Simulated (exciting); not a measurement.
# Core excitons at the Cu L₃ edge of Cu2O (Cuprite), part 2 of 3

How far do the exchange and direct terms reshape the Cu L₃ edge of Cu2O (Cuprite)?

exciting sodium; X-ray absorption, core-level Bethe-Salpeter equation, exchange and statically screened direct term, Tamm-Dancoff, all-electron LAPW+lo LDA.

So far. Step 3 (A richer basis for the empty states): Against the first ground state the total energy moves by -15 meV an atom and the gap by 0.00 eV.

The database entry behind the starting cell differs from later determinations by our own check (0.1 to 0.3 % short, probably kX units), so it need not match the best structure at ambient conditions.

## (4) Screening, kernels and BSE for Cu atom 1

The absorber has 2 O at 1.84 Å (linear, site symmetry -3m).

The input, input.xml:

```
<input>
  <title>Cu2O</title>
  <structure speciespath="." autormt="false" epslat="1.0e-5">
    <crystal>
      <basevect>8.0502332894 0.0000000000 0.0000000000</basevect>
      <basevect>0.0000000000 8.0502332894 0.0000000000</basevect>
      <basevect>0.0000000000 0.0000000000 8.0502332894</basevect>
    </crystal>
    <species speciesfile="Cu.xml" rmt="1.960">
      <atom coord="0.7500000000 0.2500000000 0.7500000000"/>
      <atom coord="0.7500000000 0.7500000000 0.2500000000"/>
      <atom coord="0.2500000000 0.7500000000 0.7500000000"/>
      <atom coord="0.2500000000 0.2500000000 0.2500000000"/>
    </species>
    <species speciesfile="O.xml" rmt="1.421">
      <atom coord="0.5000000000 0.5000000000 0.5000000000"/>
      <atom coord="0.0000000000 0.0000000000 0.0000000000"/>
    </species>
  </structure>
  <groundstate do="skip" xctype="LDA_PW" ngridk="4 4 4" rgkmax="7" gmaxvr="14" nempty="8" swidth="0.001" maxscl="100" epsengy="1e-5"/>
  <xs xstype="BSE" ngridk="4 4 4" ngridq="4 4 4" vkloff="0.097 0.273 0.493" rgkmax="7" nempty="32" gqmax="3" lmaxapwwf="5" lmaxemat="3" broad="0.01654" tevout="true">
    <energywindow intv="32.901 34.518" points="440"/>
    <screening screentype="full" nempty="54"/>
    <BSE xas="true" xasspecies="1" xasatom="1" xasedge="L3" bsetype="singlet" nstlxas="1 28"/>
    <qpointset>
      <qpoint>0 0 0</qpoint>
    </qpointset>
    <plan>
      <doonly task="xsgeneigvec"/>
      <doonly task="writepmatxs"/>
      <doonly task="scrgeneigvec"/>
      <doonly task="scrwritepmat"/>
      <doonly task="screen"/>
      <doonly task="scrcoulint"/>
    </plan>
  </xs>
</input>
```

The input, input.xml for the exchange start (cutoff and plan only):

```
  gqmax="2"
  <plan>
    <doonly task="exccoulint"/>
  </plan>
```

The input, input.xml for the last start (plan only):

```
  <plan>
    <doonly task="bse"/>
  </plan>
```

Command:

```
$ OMP_NUM_THREADS=1 mpirun -n 4 exciting
$ OMP_NUM_THREADS=1 mpirun -n 4 exciting
$ OMP_NUM_THREADS=4 exciting
```

Numbers of over 12 decimals in the logs are rounded to 6 here.

What it wrote:

```text
| EXCITING SODIUM started for task xsgeneigvec ( 301)                          =
One-shot GS runs for BSE calculations
One-shot GS runs for k+qmt/2 grids
Info(xsgeneigvec): Generating eigenvectors for Q-point      1
Info(xsgeneigvec): Generation of eigenvectors finished
| EXCITING SODIUM started for task writepmatxs ( 320)                          =
Info(writepmatxs): Momentum matrix elements finished
| EXCITING SODIUM started for task scrgeneigvec ( 401)                         =
One-shot GS runs for BSE calculations
One-shot GS runs for k+qmt/2 grids
Info(xsgeneigvec): Generating eigenvectors for Q-point      1
Using screening GS parameters.
Info(xsgeneigvec): Generation of eigenvectors finished
| EXCITING SODIUM started for task scrwritepmat ( 420)                         =
Info(writepmatxs): Momentum matrix elements finished
Info(scrwritepmat): Momentum matrix elements for screening finished
| EXCITING SODIUM started for task screen ( 430)                               =
Info(screenlauncher): Calculating screening for unshifted q-grid.
Info(screenlauncher): Number of q points:      10
Info(screenlauncher): lowest (partially)  unoccupied state:     41
Info(screenlauncher): highest (partially) occupied state  :     40
Info(screenlauncher): number of occupied states considered:   40
Info(screenlauncher): number of unoccupied states considered:   55
Info(screenlauncher): Starting loop over q-points
Info(screenlauncher): Screening for unshifted q-grid finished
Info(screenlauncher): Screening finished
| EXCITING SODIUM started for task scrcoulint ( 440)                           =
Info(scrcoulintlauncher): Setting up screened Coulomb interaction matrix W.
Info(scrcoulintlauncher): Using momentum transfer vectors from list :   1 to  1
Info(scrcoulintlauncher): Calculating screened Coulomb interaction matrix W
Info(scrcoulintlauncher): Momentum transfer list index: iqmt=  1
Info(scrcoulintlauncher): Momentum transfer: vqmtl=   0.000   0.000   0.000
Info(scrcoulintlauncher): Calculating RR block of W
Info(scrcoulint): Inspecting occupations...
Info(setranges_modxs): Number of non-reduced k-points:       64
Info(setranges_modxs): Number of states considered:       73
Info(setranges_modxs): Number of (partially) occupied states:       12
Info(setranges_modxs): Highest (partially) occupied states:       40
Info(setranges_modxs): Number of (partially) unoccupied states:       33
Info(setranges_modxs): Lowest (partially) unoccupied states:       41
Info(scrcoulint): Selecting transitions...
Info(select_transitions): Inspecting transitions in the  band interval:
  lowest occupied state:   7
  highest occupied state:  10
  lowest unoccupied state:  41
  highest unoccupied state:  68
  Opening gap with a scissor of:      0.000/H      0.000/eV
Info(select_transitions): Number of participating transitions:    7168
Info(scrcoulint): Size of file SCCLI will be about     0.388794 GB
Info(scrcoulint): Using q-grid
Info(scrcoulint): Number of reduced q-points:     10
Info(scrcoulint): Number of non-reduced q-points:     64
Info(scrcoulint): Calculating W(G1,G2,qr) fourier coefficients
Info(scrcoulint): Calculating W matrix elements
Info(scrcoulintlauncher): Screened coulomb interaction finished for iqmt=   1
| EXCITING SODIUM started for task exccoulint ( 441)                           =
Info(exccoulintlauncher): Setting up exchange interaction matrix V.
Info(exccoulintlauncher): Using momentum transfer vectors from list :   1 to  1
Info(exccoulintlauncher):Calculating exchange interaction matrix V
Info(exccoulintlauncher): Momentum transfer list index: iqmt=  1
Info(exccoulintlauncher): Momentum transfer: vqmtl=   0.000   0.000   0.000
Info(exccoulintlauncher): Calculating RR block of V
Info(exccoulint): Inspecting occupations...
Info(setranges_modxs): Number of non-reduced k-points:       64
Info(setranges_modxs): Number of states considered:       73
Info(setranges_modxs): Number of (partially) occupied states:       12
Info(setranges_modxs): Highest (partially) occupied states:       40
Info(setranges_modxs): Number of (partially) unoccupied states:       33
Info(setranges_modxs): Lowest (partially) unoccupied states:       41
Info(exccoulint): Selecting transitions...
Info(select_transitions): Inspecting transitions in the  band interval:
  lowest occupied state:   7
  highest occupied state:  10
  lowest unoccupied state:  41
  highest unoccupied state:  68
  Opening gap with a scissor of:      0.000/H      0.000/eV
Info(select_transitions): Number of participating transitions:    7168
Info(exccoulint): Size of file EXCLI will be about     0.388794 GB
Info(exccoulint): Generating plane wave matrix elements for momentum transfer iqmt=   1
  Timing (in seconds)	   :     455.598
Info(exccoulint): Generating V matrix elements
Info(exccoulint): Zeroing Coulomb potential at G+qmt index:  1
Info(exccoulintlauncher): Exchange interaction finished for iqmt=   1
| EXCITING SODIUM started for task bse ( 445)                                  =
Info(bselauncher): Init time:    0.493517
Info(bselauncher): Setting up and diagonalizing BSE Hamiltonian.
Info(bselauncher): Using momentum transfer vectors from list :   1 to  1
Info(bselauncher): Distributing qmt-points over   1 processes.
Info(bselauncher): BSE type: singlet
Info(bselauncher): Momentum transfer list index: iqmt=  1
Info(bselauncher): Momentum transfer: vqmtl=   0.000   0.000   0.000
Info(bse): Inspecting occupations...
Info(setranges_modxs): Number of non-reduced k-points:       64
Info(setranges_modxs): Number of states considered:       73
Info(setranges_modxs): Number of (partially) occupied states:       12
Info(setranges_modxs): Highest (partially) occupied states:       40
Info(setranges_modxs): Number of (partially) unoccupied states:       33
Info(setranges_modxs): Lowest (partially) unoccupied states:       41
Info(select_transitions): Inspecting transitions in the  band interval:
  lowest occupied state:   7
  highest occupied state:  10
  lowest unoccupied state:  41
  highest unoccupied state:  68
  Opening gap with a scissor of:      0.000/H      0.000/eV
Info(select_transitions): Number of participating transitions:    7168
Info(bse): Selecting transitions...
Info(bse):bsegap (eV):   907.451745
Info(bse): Assembling BSE matrix
  RR/RA blocks of global BSE-Hamiltonian:
  Size of the Hamiltonian:    7168
  Number of k-points:      64
  Distributing matrix to   1 processes
  Local matrix shape   7168 x  7168
Info(bse): max local RAM needed for BSE matrices ~     0.765625 GB
Info(setup_bse_block): Setting up RR part of hamiltonian
Info(setup_bse_block): Singlet spin state
Info(bse): Diagonalizing RR Hamiltonian (TDA)
Info(bse): Invoking Lapack routine ZHEEVR
      7168 eigen solutions found in the interval:
         i1=       1 i2=    7168
Info(bse): Writing excition energies and oscillator strengths to text file.
Info(makespectrum_dist): Making spectrum using formula for coupling with time reversed AR basis.
Info(makespectrum_dist): Using formalism for vanishing momentum transfer.
Info(writederived): Writing quantities derived from the macroscopic dielectric function.
Info(bselauncher): Spectrum finished for iqmt=  1
Info(bselauncher): All done for BSE type singlet
```

The job ended after 25 min (4 MPI ranks of Arm Neoverse V2, shared host).

Wall time by task: xsgeneigvec 38 s, writepmatxs 9.8 s, scrgeneigvec 37 s, scrwritepmat 7 s, screen 5.6 min, scrcoulint 7.6 min, exccoulint 7.6 min, bse 2.4 min.

The Cu L₃ spectrum of Cu atom 1 (energy from the Kohn–Sham onset, core level to the lowest empty state found on the meshes used, 907.27 eV; the ground-state mesh sets it, and the shifted mesh has its lowest transition 0.18 eV above it; Im ε scaled to the maximum of the singlet run; cut below the end of the band set):

| E (eV) | Im ε |
| --- | --- |
| -4.5 | 0.02 |
| -4.0 | 0.03 |
| -3.5 | 0.03 |
| -3.0 | 0.04 |
| -2.5 | 0.06 |
| -2.0 | 0.09 |
| -1.5 | 0.15 |
| -1.0 | 0.32 |
| -0.5 | 0.84 |
| 0.0 | 0.89 |
| 0.5 | 0.70 |
| 1.0 | 0.60 |
| 1.5 | 0.51 |
| 2.0 | 0.42 |
| 2.5 | 0.35 |
| 3.0 | 0.34 |
| 3.5 | 0.34 |
| 4.0 | 0.33 |
| 4.5 | 0.29 |
| 5.0 | 0.28 |
| 5.5 | 0.26 |
| 6.0 | 0.23 |
| 6.5 | 0.22 |
| 7.0 | 0.22 |
| 7.5 | 0.22 |
| 8.0 | 0.20 |
| 8.5 | 0.18 |
| 9.0 | 0.16 |
| 9.5 | 0.17 |
| 10.0 | 0.18 |
| 10.5 | 0.19 |
| 11.0 | 0.22 |
| 11.5 | 0.30 |
| 12.0 | 0.34 |
| 12.5 | 0.30 |
| 13.0 | 0.27 |
| 13.5 | 0.25 |
| 14.0 | 0.24 |
| 14.5 | 0.23 |
| 15.0 | 0.22 |
| 15.5 | 0.20 |
| 16.0 | 0.19 |
| 16.5 | 0.19 |
| 17.0 | 0.21 |
| 17.5 | 0.23 |
| 18.0 | 0.24 |
| 18.5 | 0.24 |
| 19.0 | 0.27 |
| 19.5 | 0.31 |

Maxima (height): -0.3 eV (1.00) and 11.9 eV (0.35).

The Hamiltonian has 7168 rows. The lowest groups of eigenvalues and the brightest ones, on the scale above (the program counts from the shifted mesh's onset, 0.18 eV higher). Core spinors bring spin-forbidden partners, so dark means forbidden by spin or by symmetry, and the shifted mesh splits states that symmetry would keep together:

| energy (eV) | states within 10 meV | relative strength |
| --- | --- | --- |
| -0.338 | 4 | 1.00 |
| -0.031 | 4 | 6.8e-4 |
| 0.066 | 4 | 0.19 |
| 0.205 | 4 | 3.2e-4 |
| 0.252 | 4 | 0.13 |
| 0.374 | 4 | 0.0047 |
| 0.405 | 4 | 0.12 |
| 0.600 | 4 | 0.075 |
| 0.764 | 4 | 0.093 |
| 3.825 | 8 | 0.035 |

## (5) Independent particles

Edit input.xml of step 4 so:

```diff
@@ -23,3 +23,3 @@
     <screening screentype="full" nempty="54"/>
-    <BSE xas="true" xasspecies="1" xasatom="1" xasedge="L3" bsetype="singlet" nstlxas="1 28"/>
+    <BSE xas="true" xasspecies="1" xasatom="1" xasedge="L3" bsetype="IP" nstlxas="1 28"/>
     <qpointset>
@@ -28,8 +28,3 @@
     <plan>
-      <doonly task="xsgeneigvec"/>
-      <doonly task="writepmatxs"/>
-      <doonly task="scrgeneigvec"/>
-      <doonly task="scrwritepmat"/>
-      <doonly task="screen"/>
-      <doonly task="scrcoulint"/>
+      <doonly task="bse"/>
     </plan>
```

Command:

```
$ OMP_NUM_THREADS=4 exciting
```

What it wrote:

```text
| EXCITING SODIUM started for task bse ( 445)                                  =
Info(bselauncher): Init time:    0.493337
Info(bselauncher): Setting up and diagonalizing BSE Hamiltonian.
Info(bselauncher): Using momentum transfer vectors from list :   1 to  1
Info(bselauncher): Distributing qmt-points over   1 processes.
Info(bselauncher): BSE type: IP
Info(bselauncher): Momentum transfer list index: iqmt=  1
Info(bselauncher): Momentum transfer: vqmtl=   0.000   0.000   0.000
Info(bse): Inspecting occupations...
Info(setranges_modxs): Number of non-reduced k-points:       64
[...]
highest unoccupied state:  68
  Opening gap with a scissor of:      0.000/H      0.000/eV
Info(select_transitions): Number of participating transitions:    7168
Info(bse): Selecting transitions...
Info(bse):bsegap (eV):   907.451745
Info(bse): IP requested, nothing much to do
Info(bse): Writing excition energies and oscillator strengths to text file.
Info(makespectrum_dist): Making spectrum using formula for coupling with time reversed AR basis.
Info(makespectrum_dist): Using formalism for vanishing momentum transfer.
Info(writederived): Writing quantities derived from the macroscopic dielectric function.
Info(bselauncher): Spectrum finished for iqmt=  1
Info(bselauncher): All done for BSE type IP
```

It took 1.5 s on 4 threads.

Maxima (height): 2.0 eV (0.77) and 12.4 eV (0.31). The spectrum differs from the singlet run by 57 % r.m.s. Moving the earlier curve by +1.7 eV leaves 16 %. The highest maximum lies at 2.0 eV (0.77), against -0.3 eV (1.00).

## (6) Exchange alone

Edit input.xml of step 5 so:

```diff
@@ -23,3 +23,3 @@
     <screening screentype="full" nempty="54"/>
-    <BSE xas="true" xasspecies="1" xasatom="1" xasedge="L3" bsetype="IP" nstlxas="1 28"/>
+    <BSE xas="true" xasspecies="1" xasatom="1" xasedge="L3" bsetype="RPA" nstlxas="1 28"/>
     <qpointset>
```

Command:

```
$ OMP_NUM_THREADS=4 exciting
```

What it wrote:

```text
| EXCITING SODIUM started for task bse ( 445)                                  =
Info(bselauncher): Init time:    0.493596
Info(bselauncher): Setting up and diagonalizing BSE Hamiltonian.
Info(bselauncher): Using momentum transfer vectors from list :   1 to  1
Info(bselauncher): Distributing qmt-points over   1 processes.
Info(bselauncher): BSE type: RPA
Info(bselauncher): Momentum transfer list index: iqmt=  1
Info(bselauncher): Momentum transfer: vqmtl=   0.000   0.000   0.000
Info(bse): Inspecting occupations...
Info(setranges_modxs): Number of non-reduced k-points:       64
[...]
Info(setup_bse_block): Setting up RR part of hamiltonian
Info(setup_bse_block): Using RPA approximation
Info(bse): Diagonalizing RR Hamiltonian (TDA)
Info(bse): Invoking Lapack routine ZHEEVR
      7168 eigen solutions found in the interval:
         i1=       1 i2=    7168
Info(bse): Writing excition energies and oscillator strengths to text file.
Info(makespectrum_dist): Making spectrum using formula for coupling with time reversed AR basis.
Info(makespectrum_dist): Using formalism for vanishing momentum transfer.
Info(writederived): Writing quantities derived from the macroscopic dielectric function.
Info(bselauncher): Spectrum finished for iqmt=  1
Info(bselauncher): All done for BSE type RPA
```

Run time: 2.4 min. Hardware: 4 threads.

Maxima (height): 2.0 eV (0.77) and 12.4 eV (0.31). The spectrum is that of the independent-particle run within 1 %.

## (7) Ground state with other settings

In this try the input is made faulty on purpose, to show what that does.

The input, input.xml:

```
<input>
  <title>Cu2O</title>
  <structure speciespath="." autormt="false" epslat="1.0e-5">
    <crystal>
      <basevect>8.0502332894 0.0000000000 0.0000000000</basevect>
      <basevect>0.0000000000 8.0502332894 0.0000000000</basevect>
      <basevect>0.0000000000 0.0000000000 8.0502332894</basevect>
    </crystal>
    <species speciesfile="Cu.xml" rmt="1.960">
      <atom coord="0.7500000000 0.2500000000 0.7500000000"/>
      <atom coord="0.7500000000 0.7500000000 0.2500000000"/>
      <atom coord="0.2500000000 0.7500000000 0.7500000000"/>
      <atom coord="0.2500000000 0.2500000000 0.2500000000"/>
    </species>
    <species speciesfile="O.xml" rmt="1.421">
      <atom coord="0.5000000000 0.5000000000 0.5000000000"/>
      <atom coord="0.0000000000 0.0000000000 0.0000000000"/>
    </species>
  </structure>
  <groundstate do="fromscratch" xctype="LDA_PW" ngridk="4 4 4" rgkmax="3.5" gmaxvr="14" nempty="8" swidth="0.001" maxscl="100" epsengy="1e-5"/>
</input>
```

The input, SPECIES.xml, added lines:

```
<lo l="L">  <!-- L = 0, 1, 2 -->
  <wf matchingOrder="0" trialEnergy="0.1500" searchE="false"/>
  <wf matchingOrder="1" trialEnergy="0.1500" searchE="false"/>
  <wf matchingOrder="0" trialEnergy="0.9000" searchE="false"/>
</lo>
```

Command:

```
$ OMP_NUM_THREADS=1 mpirun -n 4 exciting
```

What it wrote:

```text
EXCITING SODIUM started
********************************************************************************
* Ground-state run starting from atomic densities                              *
********************************************************************************
+ Starting initialization                                                      +
[... lattice and species ...]
 Spin treatment                             :    spin-unpolarised
 Number of Bravais lattice symmetries       :      48
[...]
valence-band maximum at    1      0.0000  0.0000  0.0000
     conduction-band minimum at    1      0.0000  0.0000  0.0000
+ Self-consistent loop stopped                                                 +
 STATE.OUT is written
********************************************************************************
* Groundstate module stopped                                                   *
********************************************************************************
 Total time spent (seconds)                 :        22.85
| EXCITING SODIUM stopped                                                      =
[key lines of the parts left out:]
Total energy                               :     -6757.79799778
Fermi energy                               :         0.18371911
```

Elapsed: 24 s, on 4 MPI ranks.

Against the second ground state the total energy moves by 7760 meV an atom and the gap by -0.07 eV.

(Part 2 of 3 ends here.)

[Banner, clock and machine lines of the logs are left out without a mark of their own.]

[Logs are printed without paths, hosts, clocks, repeated set-up lines and the standing remarks that a program may print on its own settings, such as how far it seeks lower states.]

[Hosts, paths, dates, database ids (printed as entryN), source tags and the programs' standing remarks are cut or masked in the printed files.]
